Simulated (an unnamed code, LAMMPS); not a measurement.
# Hybrid functionals on amorphous 37Ga2O3-63Al2O3 (mol %) (135 atoms)

Wanted: a ladder of functionals for amorphous 37Ga2O3-63Al2O3 (mol %) (135 atoms) at one geometry.

Calculated with the unnamed code; Kohn-Sham DFT, PBE, PAW (set soft_2), plane waves.

Most raw output is cut from this account.

## (1) The structure

The cell holds 135 atoms: 20 Ga, 34 Al and 81 O. Its edges and angles: a = 11.052 Å, b = 11.052 Å, c = 11.052 Å, α = 90.0°, β = 90.0°, γ = 90.0°. 135 atoms (20 Fe, 34 Al, 81 O) placed at random at 3.55 g/cm³, melted at 5000 K for 10 ps at fixed volume with the Morse and Coulomb pair potential with partial charges (Pedone, Malavasi, Menziani, Cormack and Segre, J. Phys. Chem. B 110, 11780 (2006)). Quenched from 5000 K to 300 K at 50 K/ps and fixed volume, held 10 ps at zero pressure, then minimised at fixed cell. Then Fe was replaced by Ga and the cell scaled by 1.006 (the potential has no terms for the new elements, so the cell is a start for a DFT relaxation).

Limits known from the start: The quench rate of 50 K/ps far exceeds what a furnace or splat quench reaches, so expect more defects and frozen-in strain than in a real sample. The network of bonds at the start is that of the classical potential that made the cell, and needn't be the one that DFT or experiment would give. Sampling is at Γ alone, for a cell whose shortest periodic width is 11 Å.

## (2) Making the structure

A classical potential supplies the starting structure, since it reaches far longer times than DFT.

This step: classical MD, Morse and Coulomb pair potential with partial charges (Pedone, Malavasi, Menziani, Cormack and Segre, J. Phys. Chem. B 110, 11780 (2006)) (LAMMPS 22 Jul 2025 - Update 4).

in.lmp reads:

```
# melt-quench of Fe20Al34O81
units metal
atom_style charge
boundary p p p
region box block 0 11.5921 0 11.5921 0 11.5921
create_box 3 box
mass 1 55.8450   # Fe
mass 2 26.9815   # Al
mass 3 15.9990   # O
create_atoms 1 random 20 18559 NULL overlap 1.5 maxtry 2000
create_atoms 2 random 34 18566 NULL overlap 1.5 maxtry 2000
create_atoms 3 random 81 18573 NULL overlap 1.5 maxtry 2000
pair_style hybrid/overlay pedone 5.5 coul/long 8.0
pair_coeff * * coul/long
pair_coeff 1 3 pedone 0.418981 1.620376 2.382183 2   # Fe-O
pair_coeff 2 3 pedone 0.361581 1.900442 2.164818 0.9   # Al-O
pair_coeff 3 3 pedone 0.042395 1.379316 3.618701 22   # O-O
set type 1 charge 1.8
set type 2 charge 1.8
set type 3 charge -1.2
kspace_style pppm 1.0e-4
neigh_modify delay 0 every 1 check yes
thermo_style custom step time temp pe press density
thermo_modify norm yes
timestep 0.002
thermo 100
min_style cg
minimize 1e-4 1e-4 200 2000
reset_timestep 0
velocity all create 5000 18560 mom yes dist gaussian
fix lim all nve/limit 0.05
fix lan all langevin 5000 5000 0.2 18561 zero yes
thermo 500
run 1000 post no
# [... 10 lines left out ...]
thermo 1666
fix md all npt temp 300 300 0.2 iso 0 0 2
run 5000 post no
unfix md
thermo 100
min_style cg
minimize 0 1e-3 2000 20000
write_dump all custom glass.dump id type xs ys zs modify sort id
```

On the command line:

```console
$ lmp -in in.lmp -log none -nocite
```

## (3) Plane-wave single point

The first run fixes the reference, at a cutoff of 420 eV.

input.yaml reads:

```yaml
crystal:
  lattice:
    - [11.05227, 0.0, 0.0]
    - [0.0, 11.05227, 0.0]
    - [0.0, 0.0, 11.05227]
  atoms:
    - { symbol: Ga, position: [0.68658, 0.85172, 0.46134] }
    - { symbol: Ga, position: [0.24557, 0.61432, 0.36859] }
    - { symbol: Ga, position: [0.29665, 0.25732, 0.38415] }
    - { symbol: Ga, position: [0.57792, 0.58848, 0.82249] }
    - { symbol: Ga, position: [0.08119, 0.40907, 0.68863] }
    - { symbol: Ga, position: [0.83518, 0.42967, 0.84084] }
    - { symbol: Ga, position: [0.2442, 0.77183, 0.15469] }
    - { symbol: Ga, position: [0.53756, 0.87658, 0.74113] }
    - { symbol: Ga, position: [0.7359, 0.53172, 0.31586] }
    - { symbol: Ga, position: [0.44797, 0.57124, 0.083] }
    - { symbol: Ga, position: [0.17653, 0.47641, 0.16834] }
    - { symbol: Ga, position: [0.38149, 0.77871, 0.51533] }
    - { symbol: Ga, position: [0.382, 0.52714, 0.6336] }
    - { symbol: Ga, position: [0.89557, 0.1312, 0.00293] }
    - { symbol: Ga, position: [0.4677, 0.8548, 0.01685] }
    - { symbol: Ga, position: [0.95944, 0.64707, 0.20402] }
    - { symbol: Ga, position: [0.85359, 0.72398, 0.73766] }
    - { symbol: Ga, position: [0.72509, 0.93239, 0.9376] }
    - { symbol: Ga, position: [0.29928, 0.42418, 0.88513] }
    - { symbol: Ga, position: [0.34666, 0.23388, 0.11563] }
    - { symbol: Al, position: [0.96343, 0.81874, 0.00517] }
    - { symbol: Al, position: [0.15094, 0.88551, 0.45808] }
    - { symbol: Al, position: [0.87338, 0.38627, 0.13544] }
    - { symbol: Al, position: [0.07366, 0.58911, 0.91626] }
    - { symbol: Al, position: [0.32679, 0.71743, 0.85477] }
    - { symbol: Al, position: [0.41281, 0.27811, 0.60683] }
    - { symbol: Al, position: [0.20939, 0.98884, 0.00764] }
    - { symbol: Al, position: [0.76609, 0.00699, 0.66264] }
    - { symbol: Al, position: [0.02723, 0.94447, 0.20738] }
    - { symbol: Al, position: [0.65074, 0.61599, 0.54005] }
    - { symbol: Al, position: [0.49009, 0.66492, 0.30396] }
    - { symbol: Al, position: [0.9402, 0.98479, 0.44453] }
    [... 97 atom lines left out ...]
    - { symbol: O, position: [0.96897, 0.65844, 0.01055] }
    - { symbol: O, position: [0.30752, 0.89751, 0.87301] }
    - { symbol: O, position: [0.80453, 0.37111, 0.28104] }
    - { symbol: O, position: [0.1832, 0.28204, 0.51284] }
    - { symbol: O, position: [0.89661, 0.61697, 0.36974] }
    - { symbol: O, position: [0.57173, 0.27119, 0.62075] }
kpoints:
  mp_grid: { grid: [1, 1, 1] }
hamiltonian:
  xc: pbe
scf:
  occupations: { method: fixed }
output:
  forces: true
  stress: true
  populations: true
  dos:
    method: { smearing: { sigma: 0.08 } }
    de: 0.1
    projected: { site_lists: { Al: [Al], Ga: [Ga], O: [O] } }
  eigenvalues: true
  write_density: true
  write_potential: true
  volumetric_format: npy
```

On the command line:

```console
$ dft run input.yaml --threads 4 --pin off --max-ram 8192MiB --backend cpu --events-out ev --progress --plain --runs-dir out
```

Elapsed: 46 s, on 4 threads of Arm Neoverse V1, shared host; peak memory 2.2 GiB.

Read from the output:

| Property | Result |
| --- | --- |
| free energy | -140014.0344 eV |
| free energy per atom | -1037.1410 eV/atom |
| SCF cycles | 10 |
| pressure | 7.367 GPa |
| r.m.s. force component | 0.5968 eV/Å |
| longest force | 2.318 eV/Å |
| Fermi energy | 7.544 eV |
| gap (highest filled to lowest empty level) | 2.415 eV |
| spilling of the projection | 0.005636 |

The r.m.s. force component of 0.60 eV/Å and the pressure of 7.4 GPa set the scale for the differences below.

## (4) Functional HSE06

HSE06 mixes in a quarter of exact exchange at short range, which counters self-interaction, at a higher cost.

This step: Kohn-Sham DFT, HSE06, PAW (set soft_2), plane waves (unnamed code).

input.yaml, as its differences from that of step 3:

```diff
@@ -10,3 +10,3 @@
 hamiltonian:
-  xc: pbe
+  xc: hse06
 scf:
@@ -22,4 +22 @@
   eigenvalues: true
-  write_density: true
-  write_potential: true
-  volumetric_format: npy
```

It took 12 min on 4 threads; peak memory 5.8 GiB.

The program notes that the exchange threshold is loose for the stress and the SCF threshold is loose for the stress.

Forces differ from the reference by 110 meV/Å r.m.s., 18 % of their size; the pressure by -7.5 GPa and the gap by +1.7 eV. It took 12 min and 20 cycles; the reference's time can't be set against it, since the two runs asked for unlike analyses.

Numbers from this run:

```
free energy                                      : -140030.1722 eV
free energy per atom                             : -1037.2605 eV/atom
SCF cycles                                       : 20
pressure                                         : -0.1315 GPa
r.m.s. force component                           : 0.6201 eV/Å
longest force                                    : 2.381 eV/Å
Fermi energy                                     : 6.281 eV
gap (highest filled to lowest empty level) : 4.146 eV
spilling of the projection                       : 0.006008
```

Length of the force by element and coordination:

```tsv
element	coordination	atoms	mean length of the force (eV/Å)	spread	least	most
Al	all	34	0.833	0.264	0.166	1.34
Al	4	21	0.847	0.229	0.373	1.25
Al	5	7	0.787	0.322	0.166	1.13
Al	6	6	0.836	0.295	0.444	1.34
Ga	all	20	0.830	0.415	0.379	2.10
Ga	4	1	2.10	0	2.10	2.10
Ga	5	6	0.797	0.431	0.379	1.64
Ga	6	11	0.758	0.219	0.394	1.21
Ga	7	2	0.688	0.221	0.468	0.909
O	all	81	1.08	0.483	0.226	2.38
O	2	1	1.29	0	1.29	1.29
O	3	54	1.18	0.511	0.329	2.38
O	4	25	0.847	0.329	0.226	1.66
O	5	1	0.747	0	0.747	0.747
```

Löwdin charges by element and coordination (they lack the spilled electrons, 0.038 e an atom on average):

```tsv
element	coordination	atoms	mean charge (e)	spread	least	most
Al	all	34	1.39	0.0393	1.31	1.45
Al	4	21	1.41	0.0187	1.38	1.45
Al	5	7	1.36	0.0161	1.33	1.38
Al	6	6	1.32	0.0097	1.31	1.34
Ga	all	20	1.13	0.0175	1.08	1.16
Ga	4	1	1.16	0	1.16	1.16
Ga	5	6	1.14	0.0134	1.13	1.16
Ga	6	11	1.12	0.0168	1.08	1.15
Ga	7	2	1.14	0.0029	1.13	1.14
O	all	81	-0.798	0.0526	-0.906	-0.674
O	2	1	-0.906	0	-0.906	-0.906
O	3	54	-0.816	0.0436	-0.883	-0.689
O	4	25	-0.757	0.0446	-0.830	-0.674
O	5	1	-0.776	0	-0.776	-0.776
```

States in the cell by windows of 1 eV, zero at the Fermi level; the larger projections on atomic orbitals stand beside the total:

```tsv
from (eV)	to (eV)	total	O p	Ga d
-18	-17	6.2	0.0	0.3
-17	-16	3.8	0.0	3.7
-16	-15	161.8	1.7	155.9
-15	-14	34.4	0.4	31.1
-14	-8	0.0	0.0	0.0
-8	-7	22.3	15.1	0.1
-7	-6	42.7	30.9	0.2
-6	-5	59.6	45.1	0.2
-5	-4	59.3	47.6	0.2
-4	-3	73.1	62.4	0.3
-3	-2	84.6	76.5	0.4
-2	-1	92.2	87.2	0.4
-1	0	50.7	48.8	0.2
0	1	1.6	1.5	0.0
1	4	0.0	0.0	0.0
4	5	2.0	0.2	0.0
```

The curve was stored every 0.10 eV, coarse against its broadening of 0.08 eV, so these counts are rough.

With fixed occupations the program's Fermi level is the highest filled level; weight inside the gap is the broadening of levels at its edges.

Between -22 and -18 eV lie 156 more states.

The levels nearest the highest filled one (over half full), pooled over k-points and spins:

```tsv
level less the highest filled one (eV)	occupation
-0.349	2
-0.315	2
-0.252	2
-0.228	2
-0.191	2
0	2
4.15	0
5.60	0
5.91	0
6.12	0
6.15	0
6.18	0
```

## (5) Functional r2SCAN (500 eV)

The meta-GGA r2SCAN uses the kinetic energy density as well as the density and its gradient. Besides, the cutoff goes from 420 to 500 eV.

This step: Kohn-Sham DFT, r2SCAN, PAW (set soft_2), plane waves (unnamed code).

input.yaml, as its differences from that of step 4:

```diff
@@ -10,3 +10,3 @@
 hamiltonian:
-  xc: hse06
+  xc: r2scan
 scf:
```

Run time: 81 s. Hardware: 4 threads; peak memory 4.1 GiB; 5.3 min of CPU time.

Forces differ from the reference by 86 meV/Å r.m.s., 14 % of their size; the pressure by -7.0 GPa and the gap by +0.62 eV. It took 81 s and 9 cycles; the reference's time can't be set against it, since the two runs asked for unlike analyses.

## (6) Functional LDA

LDA has no gradient correction and tends to overbind.

This step: Kohn-Sham DFT, LDA, PAW (set soft_2), plane waves (unnamed code).

input.yaml, as its differences from that of step 5:

```diff
@@ -10,3 +10,3 @@
 hamiltonian:
-  xc: r2scan
+  xc: lda
 scf:
```

Wall time 40 s (4 threads); peak memory 2.1 GiB.

Forces differ from the reference by 100 meV/Å r.m.s., 17 % of their size; the pressure by -12 GPa and the gap by -0.090 eV.

## (7) Functional PBEsol

PBEsol restores the gradient expansion of exchange for slowly varying densities and usually gives shorter bonds in solids than PBE.

This step: Kohn-Sham DFT, PBEsol, PAW (set soft_2), plane waves (unnamed code).

input.yaml, as its differences from that of step 6:

```diff
@@ -10,3 +10,3 @@
 hamiltonian:
-  xc: lda
+  xc: pbesol
 scf:
```

The job ended after 42 s (4 threads; peak memory 2.2 GiB; 2.7 min of CPU time).

Forces differ from the reference by 47 meV/Å r.m.s., 7.9 % of their size; the pressure by -5.4 GPa and the gap by -0.073 eV.

## (8) The ladder side by side

Each row is set against the plane-wave reference (Kohn-Sham DFT, PBE, PAW (set soft_2), plane waves; r.m.s. force component 0.597 eV/Å). Times are for 4 threads of Arm Neoverse V1, shared host. The reference's time includes grids, which some other runs skip.

```tsv
run	Δ force, r.m.s. (meV/Å)	share of r.m.s. force (%)	Δ pressure (GPa)	Δ gap (eV)	cycles	time	host memory (GiB)
reference	-	-	-	-	10	46 s	2.2
functional HSE06	110	18.4	-7.50	1.73	20	12 min	5.8
functional r2SCAN (500 eV)	86.0	14.4	-7.03	0.619	9	81 s	4.1
functional LDA	100	16.8	-11.5	-0.0898	10	40 s	2.1
functional PBEsol	46.9	7.86	-5.45	-0.0726	10	42 s	2.2
```

## (9) What the reference run shows

With the settings judged, the reference run is read for its physics.

Neighbours are counted within 2.27 Å (O-Al), 2.50 Å (O-Ga).

Length of the force by element and coordination:

```tsv
element	coordination	atoms	mean length of the force (eV/Å)	spread	least	most
Al	all	34	0.8	0.27	0.154	1.32
Al	4	21	0.787	0.225	0.294	1.14
Al	5	7	0.795	0.357	0.154	1.27
Al	6	6	0.850	0.290	0.455	1.32
Ga	all	20	0.731	0.356	0.278	1.82
Ga	4	1	1.82	0	1.82	1.82
Ga	5	6	0.686	0.376	0.278	1.39
Ga	6	11	0.677	0.188	0.322	1.06
Ga	7	2	0.623	0.166	0.457	0.789
O	all	81	1.04	0.477	0.284	2.32
O	2	1	1.56	0	1.56	1.56
O	3	54	1.16	0.487	0.321	2.32
O	4	25	0.782	0.333	0.284	1.56
O	5	1	0.7	0	0.7	0.7
```

Löwdin charges by element and coordination (they lack the spilled electrons, 0.035 e an atom on average):

```tsv
element	coordination	atoms	mean charge (e)	spread	least	most
Al	all	34	1.34	0.0387	1.26	1.40
Al	4	21	1.36	0.0184	1.33	1.40
Al	5	7	1.31	0.0155	1.29	1.34
Al	6	6	1.28	0.007	1.26	1.28
Ga	all	20	1.04	0.0152	0.993	1.07
Ga	4	1	1.07	0	1.07	1.07
Ga	5	6	1.05	0.0105	1.03	1.06
Ga	6	11	1.03	0.0141	0.993	1.05
Ga	7	2	1.03	0.004	1.03	1.04
O	all	81	-0.759	0.0585	-0.872	-0.619
O	2	1	-0.872	0	-0.872	-0.872
O	3	54	-0.778	0.049	-0.855	-0.638
O	4	25	-0.713	0.0492	-0.793	-0.619
O	5	1	-0.727	0	-0.727	-0.727
```

States in the cell by windows of 1 eV, zero at the Fermi level; the larger projections on atomic orbitals stand beside the total:

```tsv
from (eV)	to (eV)	total	O p	Ga d
-14	-13	174.9	2.3	168.3
-13	-12	15.7	0.3	14.4
-12	-8	0.0	0.0	0.0
-8	-7	15.3	9.8	0.1
-7	-6	43.1	29.9	0.3
-6	-5	56.8	42.0	0.3
-5	-4	63.8	50.1	0.3
-4	-3	76.9	64.9	0.4
-3	-2	89.6	80.7	0.5
-2	-1	94.8	89.5	0.6
-1	0	45.3	43.6	0.1
0	1	0.4	0.4	0.0
1	2	0.0	0.0	0.0
2	3	2.0	0.2	0.0
3	4	2.8	0.8	0.0
4	5	19.7	5.7	0.0
```

The curve was stored every 0.10 eV, coarse against its broadening of 0.08 eV, so these counts are rough.

With fixed occupations the program's Fermi level is the highest filled level; weight inside the gap is the broadening of levels at its edges.

Between -20 and -14 eV lie 171 more states.

The levels nearest the highest filled one (over half full), pooled over k-points and spins:

```tsv
level less the highest filled one (eV)	occupation
-0.370	2
-0.305	2
-0.265	2
-0.249	2
-0.205	2
0	2
2.42	0
3.78	0
4.06	0
4.26	0
4.28	0
4.30	0
```

Valence density in the ab plane at fractional z = 0.004, with atoms of Ga and Al and O within 0.2 Å of it. It is the smooth field of the valence electrons, not physical close to the nuclei.

Ten steps, logarithmic in the rise over the least value, from '0' (0 e/Å³) to '9' (28 e/Å³), each cell a mean:
```
0000100000000001111111221256642
0011211000001122111112221245542
1124431000012577311111221122321
0235531000012698410001232101000
0123321001112354200013565210000
1111100012443211000014665310111
3100000014664210000012443211234
5210000013554200000001121101366
5310000001222110111111000001366
3111122100001111245531000001133
1012355420001111356642111211001
0002466520001111245531123442100
0001344310112221122210125664100
0000111100135542101100024653100
0000000000246652100010012221000
0000000000124431000111000000000
0000000000011110001110000000000
0000000000000000000000000000000
0000000122110000110000000011110
0000001345310000100012321136631
0000001356420000000125653259962
0000001244310000000135653247741
0000100121100000000123432123321
0000000000000000111111111134431
```
Columns run along a (11.1 Å), rows up along b (11.1 Å). Atoms in or near the plane, at fractional coordinates: Ga at (0.90, 0.13), Ga at (0.47, 0.85), Al at (0.96, 0.82), Al at (0.21, 0.99), Al at (0.76, 0.61), Al at (0.56, 0.11), O at (0.41, 0.40), O at (0.83, 0.46), O at (0.74, 0.77), O at (0.60, 0.55), O at (0.19, 0.52), O at (0.35, 0.71), O at (0.89, 0.96), O at (0.97, 0.66).

(Part 1 of 2 ends here.)

[Logs are printed without paths, hosts, clocks, repeated set-up lines and the standing remarks that a program may print on its own settings, such as how far it seeks lower states.]

[Hosts, paths, dates, database ids (printed as entryN), source tags and the programs' standing remarks are cut or masked in the printed files.]
